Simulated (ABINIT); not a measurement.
# A GW chain in ABINIT: H (Cmce), part 2 of 3

How does a plane-wave GW calculation on H (Cmce) run from the first input to the gap?

ABINIT 10.8.3.22 (patched build); PBEsol and many-body steps on it, plane waves. Known limits of the many-body steps: not at the basis limit; coarse k mesh.

So far. Step 2 (Ground state): The gap is indirect, with the least direct gap 0.62 eV higher.

### Step 3. Bands along the symmetry lines

Level of this step: DFT, PBEsol, plane waves, norm-conserving pseudopotentials (ABINIT).

Levels along a band path, at the cheap level, show where the edges lie and whether the meshes to come will hold them.

The input, run.abi:

```
acell 3*1.0 Angstrom
rprim 
  2.623481379900 -2.566904816800 0.000000000000
  2.623481379900 2.566904816800 0.000000000000
  0.000000000000 0.000000000000 4.141818000000
ntypat 1
znucl 1
natom 4
typat 1 1 1 1
xred 
  0.953295630000 0.046704370000 0.068508890000
  0.453295630000 0.546704370000 0.431491110000
  0.546704370000 0.453295630000 0.568508890000
  0.046704370000 0.953295630000 0.931491110000
pp_dirpath "pseudos"
pseudos "H.upf"
ecut 32
iscf -2
irdden 1
kptopt 0
nkpt 92
kpt 
  0.00000000 0.00000000 0.00000000
  0.06250000 0.06250000 0.00000000
  0.12500000 0.12500000 0.00000000
  0.18750000 0.18750000 0.00000000
  0.25000000 0.25000000 0.00000000
  0.31250000 0.31250000 0.00000000
  0.37500000 0.37500000 0.00000000
  0.43750000 0.43750000 0.00000000
  0.50000000 0.50000000 0.00000000
  0.49866669 0.50133331 0.00000000
  0.49733339 0.50266661 0.00000000
  0.49600008 0.50399992 0.00000000
  0.49466677 0.50533323 0.00000000
  0.49333346 0.50666654 0.00000000
  0.49200015 0.50799985 0.00000000
  0.49066685 0.50933315 0.00000000
  0.48933354 0.51066646 0.00000000
  -0.48933354 0.48933354 0.00000000
  -0.42816685 0.42816685 0.00000000
  -0.36700015 0.36700015 0.00000000
  -0.30583346 0.30583346 0.00000000
  -0.24466677 0.24466677 0.00000000
  -0.18350008 0.18350008 0.00000000
  -0.12233339 0.12233339 0.00000000
  -0.06116669 0.06116669 0.00000000
  0.00000000 0.00000000 0.00000000
  0.00000000 0.00000000 0.06250000
  0.00000000 0.00000000 0.12500000
  0.00000000 0.00000000 0.18750000
  0.00000000 0.00000000 0.25000000
  0.00000000 0.00000000 0.31250000
  0.00000000 0.00000000 0.37500000
  0.00000000 0.00000000 0.43750000
  0.00000000 0.00000000 0.50000000
  -0.06116669 0.06116669 0.50000000
  -0.12233339 0.12233339 0.50000000
  -0.18350008 0.18350008 0.50000000
  -0.24466677 0.24466677 0.50000000
  -0.30583346 0.30583346 0.50000000
  -0.36700015 0.36700015 0.50000000
  -0.42816685 0.42816685 0.50000000
  -0.48933354 0.48933354 0.50000000
  0.48933354 0.51066646 0.50000000
  0.49066685 0.50933315 0.50000000
  0.49200015 0.50799985 0.50000000
  0.49333346 0.50666654 0.50000000
  0.49466677 0.50533323 0.50000000
  0.49600008 0.50399992 0.50000000
  0.49733339 0.50266661 0.50000000
  0.49866669 0.50133331 0.50000000
  0.50000000 0.50000000 0.50000000
  0.50000000 0.50000000 0.43750000
  0.50000000 0.50000000 0.37500000
  0.50000000 0.50000000 0.31250000
  0.50000000 0.50000000 0.25000000
  0.50000000 0.50000000 0.18750000
  0.50000000 0.50000000 0.12500000
  0.50000000 0.50000000 0.06250000
  0.50000000 0.50000000 0.00000000
  0.00000000 0.00000000 0.00000000
  0.00000000 0.06250000 0.00000000
  0.00000000 0.12500000 0.00000000
  0.00000000 0.18750000 0.00000000
  0.00000000 0.25000000 0.00000000
  0.00000000 0.31250000 0.00000000
  0.00000000 0.37500000 0.00000000
  0.00000000 0.43750000 0.00000000
  0.00000000 0.50000000 0.00000000
  0.00000000 0.50000000 0.06250000
  0.00000000 0.50000000 0.12500000
  0.00000000 0.50000000 0.18750000
  0.00000000 0.50000000 0.25000000
  0.00000000 0.50000000 0.31250000
  0.00000000 0.50000000 0.37500000
  0.00000000 0.50000000 0.43750000
  0.00000000 0.50000000 0.50000000
  0.00000000 0.43750000 0.50000000
  0.00000000 0.37500000 0.50000000
  0.00000000 0.31250000 0.50000000
  0.00000000 0.25000000 0.50000000
  0.00000000 0.18750000 0.50000000
  0.00000000 0.12500000 0.50000000
  0.00000000 0.06250000 0.50000000
  0.00000000 0.00000000 0.50000000
  0.06250000 0.06250000 0.50000000
  0.12500000 0.12500000 0.50000000
  0.18750000 0.18750000 0.50000000
  0.25000000 0.25000000 0.50000000
  0.31250000 0.31250000 0.50000000
  0.37500000 0.37500000 0.50000000
  0.43750000 0.43750000 0.50000000
  0.50000000 0.50000000 0.50000000
istwfk *1
nband 9
nbdbuf 2
tolwfr 1e-08
nstep 40
prtwf 0
prtvol 0
indata_prefix "in"
outdata_prefix "out"
tmpdata_prefix "tmp"
```

The run is started by

```console
$ abinit run.abi > log
```

Numbers of over 12 decimals in the logs are rounded to 6 here.

What it wrote:

```text
.Version 10.8.3.22 of ABINIT. v10.8.2 released Aug 2026.

 Symmetries : space group Cm c a (# 64); Bravais oC (1-face-center ortho.)
[... echo of the input left out ...]
== DATASET  1 ==================================================================
-   mpi_nproc: 1, omp_nthreads: -1 (-1 if OMP is not activated)

--- !DatasetInfo
iteration_state: {dtset: 1, }
dimensions: {natom: 4, nkpt: 92, mband: 9, nsppol: 1, nspinor: 1, nspden: 1, mpw: 3304, }
cutoff_energies: {ecut:  32.0, pawecutdg:  -1.0, }
electrons: {nelect:   4.00000000E+00, charge:   0.00000000E+00, occopt:   1.00000000E+00, tsmear:   1.00000000E-02, }

 Real(R)+Recip(G) space primitive vectors, cartesian coordinates (Bohr,Bohr^-1):
 R(1)=  4.9576613 -4.8507471  0.0000000  G(1)=  0.1008540 -0.1030769  0.0000000
 R(2)=  4.9576613  4.8507471  0.0000000  G(2)=  0.1008540  0.1030769  0.0000000
 R(3)=  0.0000000  0.0000000  7.8269017  G(3)=  0.0000000  0.0000000  0.1277645
 Unit cell volume ucvol=  3.7644832E+02 bohr^3
 Angles (23,13,12)=  9.00000000E+01  9.00000000E+01  8.87509716E+01 degrees

 getcut: wavevector=  0.0000  0.0000  0.0000  ngfft=  36  36  40
         ecut(hartree)=     32.000   => boxcut(ratio)=   2.00692

--- Pseudopotential description ------------------------------------------------
- H Generated using ONCVPSP code by D. R. Hamann
-  1.00000   1.00000  180301                  znucl, zion, pspdat
12 -116133 1 -1 1180                          pspcod,pspxc,lmax,lloc,mmax
     nproj     2     1
  pspatm : epsatm=    0.35585368
         --- l  ekb(1:nproj) -->
             0   -1.674911   -0.523609
             1   -0.494138
 pspatm: atomic psp has been read  and splines computed

--------------------------------------------------------------------------------

================================================================================
 prteigrs : about to open file out_EIG
 Non-SCF case, kpt    1 (  0.00000  0.00000  0.00000), residuals and eigenvalues=
  9.50E-09  2.22E-09  1.65E-09  8.87E-09  2.98E-09  3.28E-09  3.64E-09  2.86E-09
  1.72E-05
 -3.7352E-01 -3.0669E-01  1.0854E-01  1.5654E-01  1.7345E-01  2.5001E-01
  2.6008E-01  3.1380E-01  3.8995E-01
 Non-SCF case, kpt    2 (  0.06250  0.06250  0.00000), residuals and eigenvalues=
  3.17E-09  2.11E-09  3.01E-09  6.22E-09  2.34E-09  3.07E-09  5.92E-09  3.78E-09
  3.41E-06
 -3.7206E-01 -3.0727E-01  1.1116E-01  1.5279E-01  1.6182E-01  2.2849E-01
  2.9054E-01  3.2629E-01  3.8776E-01
 Non-SCF case, kpt    3 (  0.12500  0.12500  0.00000), residuals and eigenvalues=
  2.75E-09  1.74E-09  4.58E-10  8.04E-10  2.38E-09  5.74E-09  8.62E-09  5.78E-09
  3.19E-05
 -3.6782E-01 -3.0893E-01  1.1895E-01  1.3695E-01  1.4255E-01  2.1173E-01
[...]
Non-SCF case, kpt   91 (  0.43750  0.43750  0.50000), residuals and eigenvalues=
[...]
-3.2228E-01 -3.2228E-01  8.8120E-02  8.8120E-02  1.4135E-01  1.4135E-01
[...]
Non-SCF case, kpt   92 (  0.50000  0.50000  0.50000), residuals and eigenvalues=
[...]
-3.2162E-01 -3.2162E-01  9.4509E-02  9.4509E-02  1.5145E-01  1.5145E-01
[...]
--- !ResultsGS
iteration_state: {dtset: 1, }
comment   : Summary of ground state results
lattice_vectors:
- [  4.9576613,  -4.8507471,   0.0000000, ]
- [  4.9576613,   4.8507471,   0.0000000, ]
- [  0.0000000,   0.0000000,   7.8269017, ]
lattice_lengths: [   6.93600,    6.93600,    7.82690, ]
lattice_angles: [ 90.000,  90.000,  88.751, ] # degrees, (23, 13, 12)
lattice_volume:   3.7644832E+02
convergence: {deltae:  0.000E+00, res2:  0.000E+00, residm:  9.987E-09, diffor:  0.000E+00, }
etotal    :  -2.29519204E+00
entropy   :   0.00000000E+00
fermie    :  -3.06689192E-01
cartesian_stress_tensor: null
pressure_GPa: null
xred      :
- [  9.5330E-01,   4.6704E-02,   6.8509E-02,  H]
- [  4.5330E-01,   5.4670E-01,   4.3149E-01,  H]
- [  5.4670E-01,   4.5330E-01,   5.6851E-01,  H]
- [  4.6704E-02,   9.5330E-01,   9.3149E-01,  H]
cartesian_forces: null
force_length_stats: {min: null, max: null, mean: null, }

 Integrated electronic density in atomic spheres:
 ------------------------------------------------
 Atom  Sphere_radius  Integrated_density
[...]
================================================================================

 ----iterations are completed or convergence reached----

 Mean square residual over all n,k,spin=   33.452E-10; max=  99.872E-10
 reduced coordinates (array xred) for    4 atoms
[...]
0.546704370000      0.453295630000      0.568508890000
       0.046704370000      0.953295630000      0.931491110000

 cartesian coordinates (angstrom) at end:
    1      2.623481    -2.327133     0.283751
    2      2.623481     0.239771     1.787158
    3      2.623481    -0.239771     2.354660
    4      2.623481     2.327133     3.858067
 length scales=  1.889726125908  1.889726125908  1.889726125908 bohr
              =  1.000000000000  1.000000000000  1.000000000000 angstroms
 prteigrs : about to open file out_EIG
 Eigenvalues (hartree) for nkpt=  92  k points:
 kpt#   1, nband=  9, wtk=  1.00000, kpt=  0.0000  0.0000  0.0000 (reduced coord)
[...]
kpt#   2, nband=  9, wtk=  1.00000, kpt=  0.0625  0.0625  0.0000 (reduced coord)
[...]
kpt#   3, nband=  9, wtk=  1.00000, kpt=  0.1250  0.1250  0.0000 (reduced coord)
[...]
kpt#  91, nband=  9, wtk=  1.00000, kpt=  0.4375  0.4375  0.5000 (reduced coord)
  -0.32228   -0.32228    0.08812    0.08812    0.14135    0.14135    0.18516    0.18516
   0.54036
 kpt#  92, nband=  9, wtk=  1.00000, kpt=  0.5000  0.5000  0.5000 (reduced coord)
  -0.32162   -0.32162    0.09451    0.09451    0.15145    0.15145    0.15764    0.15764
   0.55289

== END DATASET(S) ==============================================================
================================================================================

 -outvars: echo values of variables after computation  --------
            nband           9
             nkpt          92
          spgroup          64
 [... the other variables as echoed above ...]

 Calculation completed.
```

Run time: 25 s. Hardware: 1 MPI rank of Intel Xeon Platinum 8259CL at 2.50GHz (Skylake/Cascade Lake), shared host; peak memory 0.1 GiB.

This step gave:

```yaml
gap: 9.148 eV
k_of_the_valence_top: 0, 0, 0
k_of_the_conduction_bottom: 0, 0.5, 0.5
least_direct_gap: 9.771 eV
```

The gap is 9.148 eV, as in the run before at this level.

Electronic bands along the path, in eV, zero at the top of the highest filled band; v1 is the highest filled band, c1 the lowest empty one:

```
     point     v2     v1     c1     c2     c3     c4
         Γ  -1.82   0.00  11.30  12.61  13.07  15.15
   halfway  -1.26  -0.21  10.70  11.40  12.39  13.93
         Y  -0.59  -0.42   9.48  10.30  14.10  15.38
   halfway  -0.59  -0.42   9.48  10.30  14.10  15.38
        F0  -0.59  -0.42   9.48  10.31  14.09  15.38
jump to Δ0  -0.59  -0.42   9.48  10.31  14.09  15.38
   halfway  -1.21  -0.29  10.66  11.76  12.80  13.05
         Γ  -1.82   0.00  11.30  12.61  13.07  15.15
   halfway  -1.56  -0.26  10.54  11.45  13.99  15.67
         Z  -0.91  -0.91  10.42  10.42  15.55  15.55
   halfway  -0.65  -0.65   9.75   9.75  13.91  13.91
        B0  -0.41  -0.41  10.90  10.90  12.47  12.47
jump to G0  -0.41  -0.41  10.90  10.90  12.47  12.47
   halfway  -0.41  -0.41  10.91  10.91  12.47  12.47
         T  -0.41  -0.41  10.92  10.92  12.47  12.47
   halfway  -0.52  -0.39   9.92  10.85  12.21  13.09
         Y  -0.59  -0.42   9.48  10.30  14.10  15.38
 jump to Γ  -1.82   0.00  11.30  12.61  13.07  15.15
   halfway  -1.50  -0.17  11.35  11.57  12.39  14.59
         S  -0.76  -0.76  10.73  10.73  13.82  13.82
   halfway  -0.70  -0.70   9.81   9.81  14.74  14.74
         R  -0.62  -0.62   9.15   9.15  15.85  15.85
   halfway  -0.77  -0.77   9.79   9.79  15.36  15.36
         Z  -0.91  -0.91  10.42  10.42  15.55  15.55
   halfway  -0.65  -0.65  10.04  10.04  13.12  13.12
         T  -0.41  -0.41  10.92  10.92  12.47  12.47
```

The electronic bands as a text plot (rows in eV, shown from -1.8 to 12.6 only; labels by their first letter):

```
   12.3 |++ +        +++++         +++ +  +++                 +++
   11.7 | ++        +     +          ++     +
   11.1 |+ +++     + +++++ +        ++++  ++++
   10.5 |   + +++++++     +++++    + +  ++    +++       +++    ++
    9.9 |    ++   +            ++++   ++         +    ++   ++++
    9.3 |      +++                      ++        ++++
    8.7 |
    8.1 |
    7.5 |
    6.9 |
    6.3 |
    5.7 |
    5.1 |
    4.5 |
    3.9 |
    3.3 |
    2.7 |
    2.1 |
    1.5 |
    0.9 |
    0.3 |               *                 *
   -0.3 |*************** ***     ********* ****               ***
   -0.9 |    ***  ***       *****            *****************
   -1.5 |****        *******              ***
         Γ     F|Δ      Γ    Z     BTG  Y|Γ    S   R     Z      T
```

### Step 4. Empty states on the mesh, 4×4×2 mesh, 33 bands

The sums over transitions need many empty states on a uniform mesh; this step solves for them.

The input, run.abi:

```
acell 3*1.0 Angstrom
rprim 
  2.623481379900 -2.566904816800 0.000000000000
  2.623481379900 2.566904816800 0.000000000000
  0.000000000000 0.000000000000 4.141818000000
ntypat 1
znucl 1
natom 4
typat 1 1 1 1
xred 
  0.953295630000 0.046704370000 0.068508890000
  0.453295630000 0.546704370000 0.431491110000
  0.546704370000 0.453295630000 0.568508890000
  0.046704370000 0.953295630000 0.931491110000
pp_dirpath "pseudos"
pseudos "H.upf"
ecut 32
ngkpt 4 4 2
nshiftk 1
shiftk 0 0 0
kptopt 1
chksymbreak 0
iscf -2
irdden 1
istwfk *1
nband 33
nbdbuf 4
tolwfr 1e-09
nstep 60
prtvol 0
indata_prefix "in"
outdata_prefix "out"
tmpdata_prefix "tmp"
```

The run is started by

```console
$ abinit run.abi > log
```

What it wrote:

```text
.Version 10.8.3.22 of ABINIT. v10.8.2 released Aug 2026.

 Symmetries : space group Cm c a (# 64); Bravais oC (1-face-center ortho.)
[... echo of the input left out ...]
== DATASET  1 ==================================================================
-   mpi_nproc: 1, omp_nthreads: -1 (-1 if OMP is not activated)

--- !DatasetInfo
iteration_state: {dtset: 1, }
dimensions: {natom: 4, nkpt: 14, mband: 33, nsppol: 1, nspinor: 1, nspden: 1, mpw: 3296, }
cutoff_energies: {ecut:  32.0, pawecutdg:  -1.0, }
electrons: {nelect:   4.00000000E+00, charge:   0.00000000E+00, occopt:   1.00000000E+00, tsmear:   1.00000000E-02, }

 Real(R)+Recip(G) space primitive vectors, cartesian coordinates (Bohr,Bohr^-1):
 R(1)=  4.9576613 -4.8507471  0.0000000  G(1)=  0.1008540 -0.1030769  0.0000000
 R(2)=  4.9576613  4.8507471  0.0000000  G(2)=  0.1008540  0.1030769  0.0000000
 R(3)=  0.0000000  0.0000000  7.8269017  G(3)=  0.0000000  0.0000000  0.1277645
 Unit cell volume ucvol=  3.7644832E+02 bohr^3
 Angles (23,13,12)=  9.00000000E+01  9.00000000E+01  8.87509716E+01 degrees

 getcut: wavevector=  0.0000  0.0000  0.0000  ngfft=  36  36  40
         ecut(hartree)=     32.000   => boxcut(ratio)=   2.00692

--- Pseudopotential description ------------------------------------------------
- H Generated using ONCVPSP code by D. R. Hamann
-  1.00000   1.00000  180301                  znucl, zion, pspdat
12 -116133 1 -1 1180                          pspcod,pspxc,lmax,lloc,mmax
     nproj     2     1
  pspatm : epsatm=    0.35585368
         --- l  ekb(1:nproj) -->
             0   -1.674911   -0.523609
             1   -0.494138
 pspatm: atomic psp has been read  and splines computed

--------------------------------------------------------------------------------

================================================================================
 prteigrs : about to open file out_EIG
 Non-SCF case, kpt    1 (  0.00000  0.00000  0.00000), residuals and eigenvalues=
  4.20E-11  2.04E-10  3.79E-11  2.32E-11  5.41E-10  6.60E-11  1.58E-10  6.98E-11
  8.48E-10  5.86E-10  5.00E-10  4.03E-10  8.41E-10  5.12E-10  4.53E-10  7.04E-10
  3.12E-11  2.55E-11  3.54E-11  4.54E-10  4.18E-11  7.31E-11  4.51E-10  2.29E-10
[...]
3.40E-04
 -3.7352E-01 -3.0669E-01  1.0854E-01  1.5654E-01  1.7345E-01  2.5001E-01
  2.6008E-01  3.1380E-01  3.8994E-01  4.1895E-01  4.9576E-01  5.7412E-01
  5.9870E-01  6.2612E-01  6.4556E-01  6.6672E-01  6.9137E-01  6.9700E-01
  7.0519E-01  7.7101E-01  8.5283E-01  8.8937E-01  9.2246E-01  9.6137E-01
  9.7996E-01  9.8330E-01  1.0171E+00  1.0944E+00  1.1040E+00  1.2989E+00
  1.3756E+00  1.3975E+00  1.4586E+00
 prteigrs : prtvol=0 or 1, do not print more k-points.

--- !ResultsGS
iteration_state: {dtset: 1, }
comment   : Summary of ground state results
lattice_vectors:
- [  4.9576613,  -4.8507471,   0.0000000, ]
- [  4.9576613,   4.8507471,   0.0000000, ]
- [  0.0000000,   0.0000000,   7.8269017, ]
lattice_lengths: [   6.93600,    6.93600,    7.82690, ]
lattice_angles: [ 90.000,  90.000,  88.751, ] # degrees, (23, 13, 12)
lattice_volume:   3.7644832E+02
convergence: {deltae:  0.000E+00, res2:  0.000E+00, residm:  9.782E-10, diffor:  0.000E+00, }
etotal    :  -2.29519204E+00
entropy   :   0.00000000E+00
fermie    :  -3.06689192E-01
cartesian_stress_tensor: null
pressure_GPa: null
xred      :
- [  9.5330E-01,   4.6704E-02,   6.8509E-02,  H]
- [  4.5330E-01,   5.4670E-01,   4.3149E-01,  H]
- [  5.4670E-01,   4.5330E-01,   5.6851E-01,  H]
- [  4.6704E-02,   9.5330E-01,   9.3149E-01,  H]
cartesian_forces: null
force_length_stats: {min: null, max: null, mean: null, }

 Integrated electronic density in atomic spheres:
 ------------------------------------------------
 Atom  Sphere_radius  Integrated_density
    1        2.00000          1.49183543
[...]
================================================================================

 ----iterations are completed or convergence reached----

 Mean square residual over all n,k,spin=   30.128E-11; max=  97.823E-11
 reduced coordinates (array xred) for    4 atoms
[...]
0.546704370000      0.453295630000      0.568508890000
       0.046704370000      0.953295630000      0.931491110000

 cartesian coordinates (angstrom) at end:
    1      2.623481    -2.327133     0.283751
    2      2.623481     0.239771     1.787158
    3      2.623481    -0.239771     2.354660
    4      2.623481     2.327133     3.858067
 length scales=  1.889726125908  1.889726125908  1.889726125908 bohr
              =  1.000000000000  1.000000000000  1.000000000000 angstroms
 prteigrs : about to open file out_EIG
 Eigenvalues (hartree) for nkpt=  14  k points:
 kpt#   1, nband= 33, wtk=  0.03125, kpt=  0.0000  0.0000  0.0000 (reduced coord)
[...]
0.69137    0.69700    0.70519    0.77101    0.85283    0.88937    0.92246    0.96137
   0.97996    0.98330    1.01710    1.09444    1.10404    1.29888    1.37561    1.39753
   1.45865
 prteigrs : prtvol=0 or 1, do not print more k-points.

== END DATASET(S) ==============================================================
================================================================================

 -outvars: echo values of variables after computation  --------
            nband          33
             nkpt          14
          spgroup          64
 [... the other variables as echoed above ...]

 Calculation completed.
```

Wall time 20 s (1 MPI rank); peak memory 0.08 GiB.

This step gave:

| Quantity | Value |
| --- | --- |
| gap | 9.148 eV |
| k of the valence top | 0, 0, 0 |
| k of the conduction bottom | 0.5, 0, 0.5 |
| least direct gap | 9.771 eV |
| k points computed | 14 |
| lowest point of the top converged band, above the valence top | 35.95 eV |

On this mesh the gap is 9.148 eV.

[end of part 2 of 3]

[Paths, hosts, dates, memory and timing lines, banners, echoed tables and standing remarks are left out of the program output.]

[Logs are printed without paths, hosts, clocks, repeated set-up lines and the standing remarks that a program may print on its own settings, such as how far it seeks lower states.]

[Runs of the session that timed out or met a known fault of the program may be left out.]

[Hosts, paths, dates, database ids (printed as entryN), source tags and the programs' standing remarks are cut or masked in the printed files.]

[G0W0 gaps are taken among the corrected bands and points alone; a level outside them can change the order at an edge.]

[Where the unnamed code stands beside ABINIT at settings called matched, ABINIT's density can come from a denser mesh and the files from another edition; pairs whose starting gaps differed by over 0.03 eV were left out, so agreement reads better than it is.]
